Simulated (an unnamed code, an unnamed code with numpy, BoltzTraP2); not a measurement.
## Strain and the band edges of CdTe

What does a small strain do to the gap and valleys of CdTe?

Main program and level: unnamed code; DFT LDA, scalar-relativistic, plane waves, PAW.

The database entry behind the starting cell differs from later determinations by our own check (an axis about 1.1 % short against later determinations), so it need not match the best structure at ambient conditions.

### Step 1. Starting point

The structure is cubic, space group F-43m (No. 216). The conventional cell has a = 6.410 Å, b = 6.410 Å, c = 6.410 Å, α = 90.00°, β = 90.00°, γ = 90.00°. Cd has 4 Te at 2.78 Å nearest. Te has 4 Cd at 2.78 Å nearest. Farther neighbours and most contacts between anions are not listed.

### Step 2. The cell as tabulated

The cell keeps its given size, so that the results do not carry the functional's error in volume. Symmetry or small forces leave the ions in place.

File input.yaml:

```yaml
crystal:
  lattice:
    - [0.0, 3.205, 3.205]
    - [3.205, 0.0, 3.205]
    - [3.205, 3.205, 0.0]
  atoms:
    - { symbol: Cd, position: [0.0, 0.0, 0.0] }
    - { symbol: Te, position: [0.75, 0.75, 0.75] }
kpoints:
  mp_grid: { grid: [8, 8, 8] }
hamiltonian:
  xc: lda
scf:
  occupations: { method: gaussian, width: 0.02 }
output:
  forces: true
  stress: true
  eigenvalues: true
  populations: true
  write_density: true
  write_potential: true
  elf: true
  volumetric_format: npy
```

Launch:

```bash
$ dft run input.yaml --threads 4 --pin off --max-ram 9216MiB --backend cpu --events-out ev --progress --plain --runs-dir out
```

Numbers of over 12 decimals in the logs are rounded to 6 here.

Log:

```text
Engine: dft, x86_64-unknown-linux-gnu
Pseudopotentials: kind: paw
Pseudopotential: Cd, paw, valence charge 20, recommended cutoff 420 eV (normal), Cd.paw
Pseudopotential: Te, paw, valence charge 16, recommended cutoff 420 eV (normal), Te.paw
Functional definition: SPW92
  exchange = slater_x
  correlation = pw_c
Crystal: 2 atoms, lattice volume = 65.844 Å³
Basis set: ecut = 420 eV, 1243 PW (Γ)
[...]
k-point 1: bands = [... 14 lower, -0.4796, 6.2999, 7.4679, 7.4679, 9.1662, 12.0974, 12.3545, 12.3545]
  k-point 2: bands = [... 14 lower, -0.4793, 4.7339, 7.1543, 7.1543, 9.4829, 12.7061, 12.7061, 12.8883]
  k-point 28: bands = [... 14 lower, 0.1230, 3.1990, 5.1350, 5.2441, 11.8848, 12.1763, 13.0839, 13.7997]
--- Löwdin populations: 2 sites ---
  site symbol       q [e]
     0     Cd     18.8666
     1     Te     16.9036
  spilling = 0.006385 (of n_electrons = 36.000000)
[key lines of the parts left out:]
SCF converged after 6 iterations
Free energy (F): -14945.810887 eV
Fermi energy:    7.923193 eV
P = ⅓ Tr σ = -0.0286 GPa (-0.286 kbar)
```

The job ended after 0.98 s (4 threads of Intel Xeon Platinum 8488C (Sapphire Rapids), shared host; peak memory 0.45 GiB; 3.2 s of CPU time).

This step gave:

```
free energy                         : -14945.8109 eV
pressure                            : -0.02861 GPa
energy per atom                     : -7472.9054 eV
volume per atom                     : 32.92 Å³
VBM k                               : 0, 0, 0
CBM k                               : 0, 0, 0
gap on the ground-state mesh        : 0.6112 eV
direct gap on the ground-state mesh : 0.6112 eV
```

At this level the gap is 0.61 eV on the k-mesh of the self-consistent run, which can miss the band edges.

### Step 3. Curvature at the band edges

Central differences along 13 directions give the curvature at each extremum. Two step lengths are used, which the caption names.

input.yaml, the sections that differ from step 2:

```yaml
scf:
  occupations: { method: gaussian, width: 0.01 }
  n_extra_bands: 8
output:
  eigenvalues: true
  eigenstates:
    kpoints:
      - [0.0, 0.0, 0.0]
      - [0.0, 0.004080733, 0.004080733]
      - [0.004080733, 0.0, 0.004080733]
      - [0.004080733, 0.004080733, 0.0]
      - [0.002885514, 0.002885514, 0.005771028]
      - [-0.002885514, 0.002885514, 0.0]
      - [0.002885514, 0.005771028, 0.002885514]
      - [-0.002885514, 0.0, 0.002885514]
      [... 98 more points cut here ...]
checkpoint:
  read: start.run
  write: ck
  compress: false
  write_wavefunctions: false
  write_every: 100000
# crystal, kpoints, hamiltonian: as in step 2
```

Log:

```text
[...]
Crystal: 2 atoms, lattice volume = 65.844 Å³
Basis set: ecut = 420 eV, 1243 PW (Γ)
Bands: 26, of which v1, the nominal top of the filled ones, is band 18 counted from 1 (17 counted from 0)
Symmetry: 24 space group operations
[...]
k-points: 29 of 512 (time reversal used)
[...]
--- Band table (eV; the first three rows and the last of 29) ---
  k-point 0: bands = [... 14 lower, -0.4786, 7.6172, 7.6172, 7.6172, 8.2284, 12.1318, 12.1318, 12.1318, ... 4 higher]
  k-point 1: bands = [... 14 lower, -0.4798, 6.2999, 7.4679, 7.4679, 9.1662, 12.0974, 12.3545, 12.3545, ... 4 higher]
  k-point 2: bands = [... 14 lower, -0.4795, 4.7339, 7.1543, 7.1543, 9.4829, 12.7061, 12.7061, 12.8883, ... 4 higher]
  k-point 28: bands = [... 14 lower, 0.1228, 3.1990, 5.1350, 5.2441, 11.8848, 12.1763, 13.0839, 13.7997, ... 4 higher]
[key lines of the parts left out:]
SCF converged after 2 iterations
Free energy (F): -14945.810887 eV
Fermi energy:    7.922928 eV
```

Wall time 2.5 s (4 threads); peak memory 0.43 GiB; 9 s of CPU time.

This step gave:

* gap: 0.6112 eV
* least direct gap at the extrema: 0.6112 eV

Principal masses from central differences at 0.008 and 0.03 1/Å; none where several bands meet, where no mass tensor could be fitted or where the gap at the point is too small for a parabola. Band extrema:

```csv
band,point,k1,k2,k3,valleys in the zone,degeneracy,E - E_VBM (eV),direct gap there (eV),m1 (m_e),m2 (m_e),m3 (m_e),DOS mass of one valley (m_e),conductivity mass (m_e),non-parabolicity (1/eV)
conduction,Γ,0,0,0,1,1,0.6112,0.6112,0.0501,0.0501,0.0501,0.0501,0.0501,1.6
valence,Γ,0,0,0,1,3,0,0.6112,-,-,-,-,-,-
```

The refined gap is 0.611 eV, within a few meV of the value on the ground-state mesh. The valence top is threefold here, which spin–orbit coupling would split.

### Step 4. Strained cell: uniform, +0.5 %

Uniform scaling of the cell gives the volume potentials and the stiffness against it.

The cell differs from the one that the last finished run ended in (a 4.533 → 4.555 Å, b 4.533 → 4.555 Å, c 4.533 → 4.555 Å).

File input.yaml:

```yaml
crystal:
  lattice:
    - [0.0, 3.221025, 3.221025]
    - [3.221025, 0.0, 3.221025]
    - [3.221025, 3.221025, 0.0]
  atoms:
    - { symbol: Cd, position: [0.0, 0.0, 0.0] }
    - { symbol: Te, position: [0.75, 0.75, 0.75] }
kpoints:
  mp_grid: { grid: [6, 6, 6] }
hamiltonian:
  xc: lda
scf:
  occupations: { method: gaussian, width: 0.01 }
  n_extra_bands: 8
output:
  forces: true
  stress: true
  eigenvalues: true
  eigenstates: { kpoints: [[0.0, 0.0, 0.0], [0.0, 0.0, 0.0]] }
  write_potential: true
  volumetric_format: npy
```

Log:

```text
[...]
Crystal: 2 atoms, lattice volume = 66.836 Å³
Basis set: ecut = 420 eV, 1291 PW (Γ)
Bands: 26, of which v1, the nominal top of the filled ones, is band 18 counted from 1 (17 counted from 0)
Symmetry: 24 space group operations
[...]
k-points: 16 of 216 (time reversal used)
[...]
k-point 0: bands = [... 14 lower, -0.6534, 7.4026, 7.4026, 7.4026, 7.9660, 11.9242, 11.9242, 11.9242, ... 4 higher]
  k-point 1: bands = [... 14 lower, -0.6548, 5.5678, 7.1628, 7.1628, 9.1189, 12.0113, 12.2722, 12.2722, ... 4 higher]
  k-point 2: bands = [... 14 lower, -0.5645, 3.6790, 6.7645, 6.7645, 9.1743, 12.5644, 12.5644, 13.5254, ... 4 higher]
  k-point 15: bands = [... 14 lower, -0.0956, 3.0225, 5.0941, 5.1771, 11.0411, 11.0426, 14.0006, 14.2953, ... 4 higher]
[key lines of the parts left out:]
SCF converged after 6 iterations
Free energy (F): -14945.802039 eV
Fermi energy:    7.684366 eV
P = ⅓ Tr σ = -0.6752 GPa (-6.752 kbar)
```

Wall time 0.81 s (4 threads); peak memory 0.41 GiB; 2.4 s of CPU time.

From the run's Fermi level; bands 1 to 18 are filled. Levels at the listed points:

```csv
k1,k2,k3,band 16 (eV),band 17 (eV),band 18 (eV),band 19 (eV),band 20 (eV),band 21 (eV)
0,0,0,-0.2818,-0.2818,-0.2818,0.2816,4.24,4.24
0,0,0,-0.2818,-0.2818,-0.2818,0.2816,4.24,4.24
```

The pressure is -0.68 GPa.

The run ends at a pressure of -0.68 GPa.

### Step 5. Strained cell: uniform, -0.5 %

The opposite sign, so that central differences cancel the even orders.

The cell differs from the one that the last finished run ended in (a 4.555 → 4.510 Å, b 4.555 → 4.510 Å, c 4.555 → 4.510 Å).

input.yaml, as its differences from that of step 4:

```diff
@@ -2,5 +2,5 @@
   lattice:
-    - [0.0, 3.221025, 3.221025]
-    - [3.221025, 0.0, 3.221025]
-    - [3.221025, 3.221025, 0.0]
+    - [0.0, 3.188975, 3.188975]
+    - [3.188975, 0.0, 3.188975]
+    - [3.188975, 3.188975, 0.0]
   atoms:
```

Log:

```text
[...]
Crystal: 2 atoms, lattice volume = 64.861 Å³
Basis set: ecut = 420 eV, 1243 PW (Γ)
Bands: 26, of which v1, the nominal top of the filled ones, is band 18 counted from 1 (17 counted from 0)
Symmetry: 24 space group operations
[...]
k-points: 16 of 216 (time reversal used)
[...]
k-point 0: bands = [... 14 lower, -0.3034, 7.8446, 7.8446, 7.8446, 8.4990, 12.3448, 12.3448, 12.3448, ... 4 higher]
  k-point 1: bands = [... 14 lower, -0.3051, 5.9713, 7.5893, 7.5893, 9.6303, 12.4695, 12.7071, 12.7071, ... 4 higher]
  k-point 2: bands = [... 14 lower, -0.2177, 3.9978, 7.1684, 7.1684, 9.6515, 13.0017, 13.0017, 14.0466, ... 4 higher]
  k-point 15: bands = [... 14 lower, 0.2985, 3.3149, 5.4156, 5.4909, 11.4575, 11.5319, 14.5047, 14.7877, ... 4 higher]
[key lines of the parts left out:]
SCF converged after 6 iterations
Free energy (F): -14945.802052 eV
Fermi energy:    8.171872 eV
P = ⅓ Tr σ = 0.7108 GPa (7.108 kbar)
```

Run time: 0.8 s. Hardware: 4 threads; peak memory 0.41 GiB.

From the run's Fermi level; bands 1 to 18 are filled. Levels at the listed points:

```csv
k1,k2,k3,band 16 (eV),band 17 (eV),band 18 (eV),band 19 (eV),band 20 (eV),band 21 (eV)
0,0,0,-0.3273,-0.3273,-0.3273,0.3271,4.173,4.173
0,0,0,-0.3273,-0.3273,-0.3273,0.3271,4.173,4.173
```

The pressure is 0.71 GPa.

The run ends at a pressure of 0.71 GPa.

### Step 6. Strained cell: along z, +0.5 %

A stretch along z lowers the symmetry: it can split degenerate edges and shift valleys on the z axis against those on x and y.

The cell differs from the one that the last finished run ended in (a 4.510 → 4.544 Å, b 4.510 → 4.544 Å, c 4.510 → 4.533 Å).

input.yaml, as its differences from that of step 5:

```diff
@@ -2,5 +2,5 @@
   lattice:
-    - [0.0, 3.188975, 3.188975]
-    - [3.188975, 0.0, 3.188975]
-    - [3.188975, 3.188975, 0.0]
+    - [0.0, 3.205, 3.221025]
+    - [3.205, 0.0, 3.221025]
+    - [3.205, 3.205, 0.0]
   atoms:
```

Log:

```text
[...]
Crystal: 2 atoms, lattice volume = 66.173 Å³
Basis set: ecut = 420 eV, 1259 PW (Γ)
Bands: 26, of which v1, the nominal top of the filled ones, is band 18 counted from 1 (17 counted from 0)
Symmetry: 8 space group operations
[...]
k-points: 30 of 216 (time reversal used)
[...]
k-point 0: bands = [... 14 lower, -0.5372, 7.5362, 7.5535, 7.5535, 8.1412, 12.0623, 12.0623, 12.0638, ... 4 higher]
  k-point 1: bands = [... 14 lower, -0.5388, 5.7004, 7.2951, 7.3107, 9.2873, 12.1611, 12.4141, 12.4175, ... 4 higher]
  k-point 2: bands = [... 14 lower, -0.4498, 3.7838, 6.8861, 6.9084, 9.3312, 12.6963, 12.7203, 13.6977, ... 4 higher]
  k-point 29: bands = [... 14 lower, -0.0420, 3.0149, 5.5821, 5.5821, 9.9551, 10.1256, 16.2807, 16.6890, ... 4 higher]
[key lines of the parts left out:]
SCF converged after 6 iterations
Free energy (F): -14945.803868 eV
Fermi energy:    7.847410 eV
P = ⅓ Tr σ = -0.2368 GPa (-2.368 kbar)
```

Elapsed: 1.2 s, on 4 threads; peak memory 0.45 GiB.

From the run's Fermi level; bands 1 to 18 are filled. Levels at the listed points:

```csv
k1,k2,k3,band 16 (eV),band 17 (eV),band 18 (eV),band 19 (eV),band 20 (eV),band 21 (eV)
0,0,0,-0.3112,-0.2939,-0.2939,0.2938,4.215,4.215
0,0,0,-0.3112,-0.2939,-0.2939,0.2938,4.215,4.215
```

The run ends at a pressure of -0.24 GPa.

### Step 7. Strained cell: along z, -0.5 %

The same strain reversed: the difference of the two runs gives the linear term.

The cell differs from the one that the last finished run ended in (a 4.544 → 4.521 Å, b 4.544 → 4.521 Å, γ 59.8 → 60.2°).

input.yaml, as its differences from that of step 6:

```diff
@@ -2,4 +2,4 @@
   lattice:
-    - [0.0, 3.205, 3.221025]
-    - [3.205, 0.0, 3.221025]
+    - [0.0, 3.205, 3.188975]
+    - [3.205, 0.0, 3.188975]
     - [3.205, 3.205, 0.0]
```

Log:

```text
[...]
Crystal: 2 atoms, lattice volume = 65.514 Å³
Basis set: ecut = 420 eV, 1243 PW (Γ)
Bands: 26, of which v1, the nominal top of the filled ones, is band 18 counted from 1 (17 counted from 0)
Symmetry: 8 space group operations
[...]
k-points: 30 of 216 (time reversal used)
[...]
k-point 0: bands = [... 14 lower, -0.4204, 7.6893, 7.6893, 7.7065, 8.3189, 12.2021, 12.2034, 12.2034, ... 4 higher]
  k-point 1: bands = [... 14 lower, -0.4222, 5.8349, 7.4373, 7.4529, 9.4577, 12.3138, 12.5582, 12.5634, ... 4 higher]
  k-point 2: bands = [... 14 lower, -0.3342, 3.8900, 7.0206, 7.0431, 9.4903, 12.8420, 12.8662, 13.8715, ... 4 higher]
  k-point 29: bands = [... 14 lower, 0.0983, 3.1463, 5.6635, 5.6635, 10.0535, 10.2175, 16.5340, 16.8882, ... 4 higher]
[key lines of the parts left out:]
SCF converged after 6 iterations
Free energy (F): -14945.803899 eV
Fermi energy:    8.012709 eV
P = ⅓ Tr σ = 0.2248 GPa (2.248 kbar)
```

Elapsed: 1.2 s, on 4 threads; peak memory 0.45 GiB; 3.8 s of CPU time.

From the run's Fermi level; bands 1 to 18 are filled. Levels at the listed points:

```csv
k1,k2,k3,band 16 (eV),band 17 (eV),band 18 (eV),band 19 (eV),band 20 (eV),band 21 (eV)
0,0,0,-0.3234,-0.3234,-0.3062,0.3062,4.189,4.191
0,0,0,-0.3234,-0.3234,-0.3062,0.3062,4.189,4.191
```

The run ends at a pressure of 0.22 GPa.

### Step 8. Strained cell: shear along [111], +0.5 %

A shear along [111] gives the trigonal potential and C44. The ions follow it, since the sublattices can shift against each other.

The cell differs from the one that the last finished run ended in (a 4.521 → 4.555 Å, b 4.521 → 4.555 Å, c 4.533 → 4.555 Å, α 59.9 → 59.3°, β 59.9 → 59.3°, γ 60.2 → 59.3°).

input.yaml, the sections that differ from step 7:

```yaml
crystal:
  lattice:
    - [0.03205, 3.221025, 3.221025]
    - [3.221025, 0.03205, 3.221025]
    - [3.221025, 3.221025, 0.03205]
  atoms:
    - { symbol: Cd, position: [0.0, 0.0, 0.0] }
    - { symbol: Te, position: [0.75, 0.75, 0.75] }
relax:
  adjacent_minimum: "off"
  f_tol: 0.002
  max_steps: 30
# kpoints, hamiltonian, scf, output: as in step 7
```

Log:

```text
[...]
k-point 31: bands = [... 14 lower, -0.1358, 2.9012, 6.8351, 6.8351, 9.4023, 12.8112, 12.8112, 14.5167, ... 4 higher]
--- Relaxed structure (4 steps of the walk, 4 accepted, 0 SCFs on fresh bases) ---
  F+E_penalty+E_count = -14945.80284947 eV   max|allowed force component| = 2.596e-4 eV/Å
  atoms:
    - { symbol: Cd, position: [-0.00101127, -0.00101127, -0.00101127] }
    - { symbol: Te, position: [0.751011, 0.751011, 0.751011] }
[key lines of the parts left out:]
SCF converged after 2 iterations
Free energy (F): -14945.802849 eV
Fermi energy:    7.939354 eV
P = ⅓ Tr σ = -0.0102 GPa (-0.102 kbar)
```

The job ended after 3.4 s (4 threads; peak memory 0.47 GiB; 12 s of CPU time).

From the run's Fermi level; bands 1 to 18 are filled. Levels at the listed points:

```csv
k1,k2,k3,band 16 (eV),band 17 (eV),band 18 (eV),band 19 (eV),band 20 (eV),band 21 (eV)
0,0,0,-0.3747,-0.2896,-0.2896,0.2895,4.107,4.242
0,0,0,-0.3747,-0.2896,-0.2896,0.2895,4.107,4.242
```

The relaxation ends 0.6 meV an atom lower, with a largest force component of 2.6e-4 eV/Å.

### Step 9. Strained cell: shear along [111], -0.5 %

The same strain reversed: the difference of the two runs gives the linear term.

The cell differs from the one that the last finished run ended in (a 4.555 → 4.510 Å, b 4.555 → 4.510 Å, c 4.555 → 4.510 Å, α 59.3 → 60.7°, β 59.3 → 60.7°, γ 59.3 → 60.7°).

input.yaml, as its differences from that of step 8:

```diff
@@ -2,5 +2,5 @@
   lattice:
-    - [0.03205, 3.221025, 3.221025]
-    - [3.221025, 0.03205, 3.221025]
-    - [3.221025, 3.221025, 0.03205]
+    - [-0.03205, 3.188975, 3.188975]
+    - [3.188975, -0.03205, 3.188975]
+    - [3.188975, 3.188975, -0.03205]
   atoms:
```

Log:

```text
[...]
Crystal: 2 atoms, lattice volume = 65.839 Å³
Basis set: ecut = 420 eV, 1267 PW (Γ)
Bands: 26, of which v1, the nominal top of the filled ones, is band 18 counted from 1 (17 counted from 0)
Symmetry: 6 space group operations
[...]
k-points: 32 of 216 (time reversal used)
[...]
k-point 31: bands = [... 14 lower, -0.0930, 2.9709, 6.7431, 6.7431, 9.1889, 12.6752, 12.6752, 14.4463, ... 4 higher]
--- Relaxed structure (4 steps of the walk, 4 accepted, 0 SCFs on fresh bases) ---
  F+E_penalty+E_count = -14945.80286483 eV   max|allowed force component| = 5.360e-4 eV/Å
  atoms:
    - { symbol: Cd, position: [0.00105261, 0.00105261, 0.00105261] }
    - { symbol: Te, position: [0.748947, 0.748947, 0.748947] }
[key lines of the parts left out:]
SCF converged after 2 iterations
Free energy (F): -14945.802865 eV
Fermi energy:    7.950975 eV
P = ⅓ Tr σ = -0.0103 GPa (-0.103 kbar)
```

Wall time 3.4 s (4 threads); peak memory 0.47 GiB; 12 s of CPU time.

From the run's Fermi level; bands 1 to 18 are filled. Levels at the listed points:

```csv
k1,k2,k3,band 16 (eV),band 17 (eV),band 18 (eV),band 19 (eV),band 20 (eV),band 21 (eV)
0,0,0,-0.3554,-0.3554,-0.2784,0.2784,4.137,4.137
0,0,0,-0.3554,-0.3554,-0.2784,0.2784,4.137,4.137
```

The relaxation ends 0.7 meV an atom lower, with a largest force component of 5.4e-4 eV/Å.

### Step 10. Deformation potentials

Levels of different cells share no zero. Differences between bands need none; single edges are taken against the potential at the nuclei and a deep semicore band.

This step: DFT LDA, scalar-relativistic, plane waves, PAW (unnamed code with numpy post-processing).

This step gave:

```yaml
bulk_modulus: 46.2 GPa
conduction_volume_potential: -5.802 eV, from the deepest semicore band
valence_volume_potential: -2.766 eV, from the deepest semicore band
c11: 58.5 GPa
c12: 40 GPa
c44: 21.4 GPa
shear_deformation_potential_b: -1.152 eV (Bir-Pikus, valence band at Γ)
shear_deformation_potential_d: -3.121 eV (Bir-Pikus, valence band at Γ)
effective_acoustic_potentials: 5.8, 5.76 eV, electrons and holes, as the scattering model takes them: the volume part, with a shear part where a uniaxial potential or b and d were obtained; below cubic symmetry the r.m.s. over the strain directions that were run, each counted once
volume_deformation_potential_of_the_gap: -3.036 eV, dE_gap/dlnV
pressure_coefficient_of_the_gap: 65.7 meV/GPa
```

Central differences at +-0.005; hydro per unit volume strain; trig: xy = yz = xz; mean over a degenerate set; potential at the nuclei: smooth potential under a Gaussian of 0.2 Å, mean over atoms; neither reference gives absolute potentials. Deformation, by row:

```csv
strain,band,point,kx (Å⁻¹),ky (Å⁻¹),kz (Å⁻¹),"dE/d(strain), from the electrostatic potential at the nuclei (eV)",the same from the deepest semicore band (eV),lowest branch less the mean (eV),highest branch less the mean (eV)
hydro,conduction,Γ,0,0,0,-5.674,-5.802,-,-
hydro,valence,Γ,0,0,0,-2.638,-2.766,0,0
zz,conduction,Γ,0,0,0,-5.668,-5.801,-,-
zz,valence,Γ,0,0,0,-2.632,-2.765,-2.304,1.152
trig,conduction,Γ,0,0,0,-0.054,-0.052,-,-
trig,valence,Γ,0,0,0,0.016,0.018,-10.81,5.406
```

One per cent more volume, by uniform scaling, moves the gap of 0.61 eV by -30 meV.

### Step 11. Summary of results

| Quantity | Value |
| --- | --- |
| bulk modulus | 46.2 GPa |
| conduction volume potential | -5.802 eV, from the deepest semicore band |
| valence volume potential | -2.766 eV, from the deepest semicore band |
| C11 | 58.5 GPa |
| C12 | 40 GPa |
| C44 | 21.4 GPa |
| shear deformation potential b | -1.152 eV (Bir-Pikus, valence band at Γ) |
| shear deformation potential d | -3.121 eV (Bir-Pikus, valence band at Γ) |
| effective acoustic potentials | 5.8, 5.76 eV, electrons and holes, as the scattering model takes them: the volume part, with a shear part where a uniaxial potential or b and d were obtained; below cubic symmetry the r.m.s. over the strain directions that were run, each counted once |
| volume deformation potential of the gap | -3.036 eV, dE_gap/dlnV |
| pressure coefficient of the gap | 65.7 meV/GPa |

In words: The gap changes by -3.04 eV per unit of uniform volume strain, and by 66 meV per GPa of hydrostatic pressure. Uniform shrinking of the cell opens the gap. Differences between bands need no reference. Shifts of a single edge depend on the reference, and neither one used here is absolute. Spin–orbit coupling is left out, which can shift and split bands of the heavier elements.

[Launcher and loader lines and one remark on files are left out of these logs.]

[Logs are printed without paths, hosts, clocks, repeated set-up lines and the standing remarks that a program may print on its own settings, such as how far it seeks lower states.]

[Hosts, paths, dates, database ids (printed as entryN), source tags and the programs' standing remarks are cut or masked in the printed files.]
